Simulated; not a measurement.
# AlPt (Pm-3m): phonon inputs changed

Which inputs matter for the phonons of AlPt (Pm-3m), and which break the run?

Calculated with an electronic-structure code; DFT LDA, scalar-relativistic, plane waves, PAW.

Most raw output is cut from this account.

### 1. The structure

Symmetry: Pm-3m, No. 221, cubic system. The conventional cell has a = 3.039 Å, b = 3.039 Å, c = 3.039 Å, α = 90.00°, β = 90.00°, γ = 90.00°. Al has 8 Pt at 2.63 Å nearest. Nearest to Pt lie 8 Al at 2.63 Å. Farther neighbours are not listed.

### 2. Linear response at the zone centre

The cell comes from relaxations at this level that are not shown. The zone centre comes first: it holds the modes that light can see, as far as symmetry allows. No field response is asked, since the mesh shows no gap.

input.yaml

```yaml
crystal:
  lattice:
    - [3.038675417, 0.0, 0.0]
    - [0.0, 3.038675417, 0.0]
    - [0.0, 0.0, 3.038675417]
  atoms:
    - { symbol: Al, position: [0.0, 0.0, 0.0] }
    - { symbol: Pt, position: [0.5, 0.5, 0.5] }
kpoints:
  mp_grid: { grid: [16, 16, 16] }
hamiltonian:
  xc: lda
scf:
  occupations: { method: methfessel_paxton, width: 0.2 }
output:
  eigenvalues: true
phonons:
  method: dfpt
```

Run with:

```sh
$ dft run input.yaml --threads 4 --pin off --max-ram 7168MiB --backend cpu --events-out ev --progress --plain --runs-dir out
```

The job ended after 19 s (4 threads of Arm Neoverse N1, shared host; peak memory 0.84 GiB; 71 s of CPU time).

Numbers from this step:

| Item | Value |
| --- | --- |
| volume per atom | 14.03 Å³ |
| gap on the k-mesh | 0 eV |
| sum-rule residual before enforcement | 4.53e-5 eV/Å² |
| point group | m-3m |
| highest optical mode at the zone centre (no LO-TO term) | 225.8 cm⁻¹ |
| lowest optical zone-centre mode | 225.8 cm⁻¹ |

Patterns of degenerate modes are one choice out of their space. The modes at Γ (shares of kinetic energy by element, %):

| mode | frequency (cm⁻¹) | symmetry | Al % | Pt % |
| --- | --- | --- | --- | --- |
| 1 | 0.0 | acoustic | 12 | 88 |
| 2 | 0.0 | acoustic | 12 | 88 |
| 3 | 0.0 | acoustic | 12 | 88 |
| 4 | 225.8 | T1u | 88 | 12 |
| 5 | 225.8 | T1u | 88 | 12 |
| 6 | 225.8 | T1u | 88 | 12 |

Displacements in mode 4 (225.8 cm⁻¹), the largest set to 1:
```
Al1  0.00  0.00  1.00
Pt2  0.00  0.00 -0.14
```

Before it was imposed, the acoustic sum rule was missed by 4.5e-5 eV/Å². Small misses are needed for a sound result but don't prove that mesh and cutoff are converged. The lowest optical mode is real, 226 cm⁻¹.

### 3. Phonons on a q mesh

Stability and thermal properties need the whole zone. Linear response on a 4×4×4 q mesh gives force constants as far as a supercell of that size would.

Edit input.yaml of step 2 so:

```diff
@@ -18 +18,8 @@
   method: dfpt
+  qmesh: [4, 4, 4]
+  temperatures: { t_max: 1000, t_step: 50 }
+  qpath:
+    path:
+      - [[0.0, 0.0, 0.0], [0.0, 0.5, 0.0], [0.5, 0.5, 0.0], [0.0, 0.0, 0.0], [0.5, 0.5, 0.5], [0.0, 0.5, 0.0]]
+      - [[0.5, 0.5, 0.5], [0.5, 0.5, 0.0]]
+    npoints: 10
```

Wall time 10 min (4 threads); peak memory 2.4 GiB; 40 min of CPU time.

Numbers from this step:

```
lowest frequency on the path                            : -31.83 cm⁻¹
highest frequency on the path or at a solved wavevector : 358.2 cm⁻¹
lowest mode on the q mesh (acoustic modes at Γ apart)   : -28.58 cm⁻¹
```

Frequencies (cm⁻¹) solved at each irreducible wavevector; negative means imaginary. Frequencies by wavevector, by row:

| q in reciprocal lattice units | star | mode 1 | mode 2 | mode 3 | mode 4 | mode 5 | mode 6 |
| --- | --- | --- | --- | --- | --- | --- | --- |
| 0 0 0 | 1 | 0 | 0 | 0 | 225.8 | 225.8 | 225.8 |
| 0 0 0.25 | 6 | 52.5 | 52.5 | 78.7 | 236 | 236 | 299.9 |
| 0 0 -0.5 | 3 | 51.4 | 51.4 | 119.8 | 249.5 | 249.5 | 358.2 |
| 0 0.25 0.25 | 12 | -28.6 | 59.6 | 75.2 | 233.8 | 262.2 | 309.6 |
| 0 0.25 -0.5 | 12 | 31.6 | 52.4 | 93.2 | 233.9 | 270.9 | 324 |
| 0 -0.5 -0.5 | 3 | 41.6 | 61.2 | 61.2 | 218.6 | 289 | 289 |
| 0.25 0.25 0.25 | 8 | 18 | 18 | 68.3 | 267.8 | 267.8 | 290.3 |
| 0.25 0.25 -0.5 | 12 | 5.3 | 18.7 | 80.9 | 257.8 | 275.4 | 308.9 |
| 0.25 -0.5 -0.5 | 6 | 35.1 | 71.2 | 71.2 | 263.4 | 295.6 | 295.6 |
| -0.5 -0.5 -0.5 | 1 | 77 | 77 | 77 | 301.8 | 301.8 | 301.8 |

Symmetry leaves 10 wavevectors to solve. The lowest mode among them, the acoustic zeros apart, lies at q = (0, 0.25, 0.25) and is imaginary, 28.6i cm⁻¹, so the energy falls along it. Between them the interpolated path dips to 32i cm⁻¹.

### 4. Test: three SCF iterations

The change under test: three SCF iterations. The ground state may not be reached. Against the base run the input also has no q mesh.

input.yaml, the sections that differ from step 3:

```yaml
scf:
  occupations: { method: methfessel_paxton, width: 0.2 }
  max_iter: 3
phonons:
  method: dfpt
# crystal, kpoints, hamiltonian, output: as in step 3
```

It took 3.5 s on 4 threads; peak memory 0.53 GiB.

The run stopped without converging, so none of its numbers is a property of the system.

The fault put into the input: too few SCF iterations.

### 5. Test: a typed displacement of 0.08 Å

The change under test: a typed displacement of 0.08 Å. A short step drowns in force noise and a long one picks up anharmonic terms. Against the base run the input also has finite displacements, to which this key belongs, in place of linear response, in a 2×2×2 supercell.

input.yaml, the sections that differ from step 4:

```yaml
scf:
  occupations: { method: methfessel_paxton, width: 0.2 }
phonons:
  method: fd
  supercell: [2, 2, 2]
  temperatures: { t_max: 1000, t_step: 50 }
  qpath:
    path:
      - [[0.0, 0.0, 0.0], [0.0, 0.5, 0.0], [0.5, 0.5, 0.0], [0.0, 0.0, 0.0], [0.5, 0.5, 0.5], [0.0, 0.5, 0.0]]
      - [[0.5, 0.5, 0.5], [0.5, 0.5, 0.0]]
    npoints: 10
  amplitude: 0.08
# crystal, kpoints, hamiltonian, output: as in step 4
```

Run time: 4 min. Hardware: 4 threads; peak memory 2.2 GiB.

The run was cut off at its time limit.

The program's message: “Warning: RAYON”

### 6. Test: spin polarisation on

The change under test: spin polarisation on. A non-magnetic cell should fall back to the same result. Against the base run the input also has no q mesh and Gaussian smearing of 0.05 eV.

input.yaml

```yaml
crystal:
  lattice:
    - [3.038675417, 0.0, 0.0]
    - [0.0, 3.038675417, 0.0]
    - [0.0, 0.0, 3.038675417]
  atoms:
    - { symbol: Al, position: [0.0, 0.0, 0.0], spin: 1.0 }
    - { symbol: Pt, position: [0.5, 0.5, 0.5] }
kpoints:
  mp_grid: { grid: [16, 16, 16] }
hamiltonian:
  xc: lda
scf:
  occupations: { method: gaussian, width: 0.05 }
output:
  eigenvalues: true
  populations: true
magnetization:
  spin_polarized: true
phonons:
  method: dfpt
```

It took 35 s on 4 threads; peak memory 1.1 GiB.

This step gave:

* sum-rule residual before enforcement: 1.53e-4 eV/Å²
* highest optical mode at the zone centre (no LO-TO term): 225.9 cm⁻¹
* lowest optical zone-centre mode: 225.9 cm⁻¹

Patterns of degenerate modes are one choice out of their space. The modes at Γ (shares of kinetic energy by element, %):

| mode | frequency (cm⁻¹) | symmetry | Al % | Pt % |
| --- | --- | --- | --- | --- |
| 1 | 0.0 | acoustic | 12 | 88 |
| 2 | 0.0 | acoustic | 12 | 88 |
| 3 | 0.0 | acoustic | 12 | 88 |
| 4 | 225.9 | T1u | 88 | 12 |
| 5 | 225.9 | T1u | 88 | 12 |
| 6 | 225.9 | T1u | 88 | 12 |

With spin polarisation on the modes at Γ move by up to 0.1 cm⁻¹.

### 7. Test: response accuracy low

The change under test: response accuracy low. The key sets when the response loops end. Against the base run the input also has a 2×2×2 q mesh.

input.yaml

```yaml
crystal:
  lattice:
    - [3.038675417, 0.0, 0.0]
    - [0.0, 3.038675417, 0.0]
    - [0.0, 0.0, 3.038675417]
  atoms:
    - { symbol: Al, position: [0.0, 0.0, 0.0] }
    - { symbol: Pt, position: [0.5, 0.5, 0.5] }
kpoints:
  mp_grid: { grid: [16, 16, 16] }
hamiltonian:
  xc: lda
scf:
  occupations: { method: methfessel_paxton, width: 0.2 }
output:
  eigenvalues: true
phonons:
  method: dfpt
  qmesh: [2, 2, 2]
  temperatures: { t_max: 1000, t_step: 50 }
  qpath:
    path:
      - [[0.0, 0.0, 0.0], [0.0, 0.5, 0.0], [0.5, 0.5, 0.0], [0.0, 0.0, 0.0], [0.5, 0.5, 0.5], [0.0, 0.5, 0.0]]
      - [[0.5, 0.5, 0.5], [0.5, 0.5, 0.0]]
    npoints: 10
  response_accuracy: low
```

The job ended after 90 s (4 threads; peak memory 1.1 GiB; 5.7 min of CPU time).

This step gave:

* sum-rule residual before enforcement: 1.49e-4 eV/Å²
* lowest frequency on the path: 0 cm⁻¹
* mean frequency: 169.7 cm⁻¹
* highest optical mode at the zone centre (no LO-TO term): 225.8 cm⁻¹
* lowest optical zone-centre mode: 225.8 cm⁻¹
* lowest mode on the q mesh (acoustic modes at Γ apart): 41.65 cm⁻¹
* edges of the widest gap between branches, on path and mesh: 119.8, 218.6 cm⁻¹

Frequencies (cm⁻¹) solved at each irreducible wavevector; negative means imaginary. Frequencies by wavevector, by row:

| q in reciprocal lattice units | star | mode 1 | mode 2 | mode 3 | mode 4 | mode 5 | mode 6 |
| --- | --- | --- | --- | --- | --- | --- | --- |
| 0 0 0 | 1 | 0 | 0 | 0 | 225.8 | 225.8 | 225.8 |
| 0 0 -0.5 | 3 | 51.4 | 51.4 | 119.8 | 249.5 | 249.5 | 358.2 |
| 0 -0.5 -0.5 | 3 | 41.6 | 61.2 | 61.2 | 218.6 | 289 | 289 |
| -0.5 -0.5 -0.5 | 1 | 77 | 77 | 77 | 301.8 | 301.8 | 301.8 |

Patterns of degenerate modes are one choice out of their space. Modes at Γ, with each element's share of the kinetic energy:

(Unchanged from step 2.)

With response accuracy low the modes at Γ move by less than 0.1 cm⁻¹.

### 8. Outcome

```json
{"highest optical mode at the zone centre (no LO-TO term), base": "226 cm⁻¹", "lowest optical zone-centre mode, base": "226 cm⁻¹", "highest optical mode at the zone centre (no LO-TO term), spin polarisation on": "226 cm⁻¹", "lowest optical zone-centre mode, spin polarisation on": "226 cm⁻¹", "highest optical mode at the zone centre (no LO-TO term), response accuracy low": "226 cm⁻¹", "lowest optical zone-centre mode, response accuracy low": "226 cm⁻¹"}
```

**Reading.** With three SCF iterations the run did not converge: too few SCF iterations. With a typed displacement of 0.08 Å the run was stopped at its time limit after 240 s, which says nothing on the setting. With spin polarisation on the modes at Γ move by up to 0.1 cm⁻¹. With response accuracy low the modes at Γ move by less than 0.1 cm⁻¹. The base run itself has imaginary modes: it ran to its end, but the structure is not a minimum. With no gap, or one that is small against the smearing, the frequencies hang on the k mesh and the smearing, most of all near Kohn anomalies. The base run is without spin polarisation, although the cell has an odd electron count. Spin-orbit coupling is left out, which can matter for the heavy elements here. These are harmonic frequencies at zero temperature: anharmonic shifts, linewidths and thermal expansion are left out.

[Logs are printed without paths, hosts, clocks, repeated set-up lines and the standing remarks that a program may print on its own settings, such as how far it seeks lower states.]

[Hosts, paths, dates, database ids (printed as entryN), source tags and the programs' standing remarks are cut or masked in the printed files.]
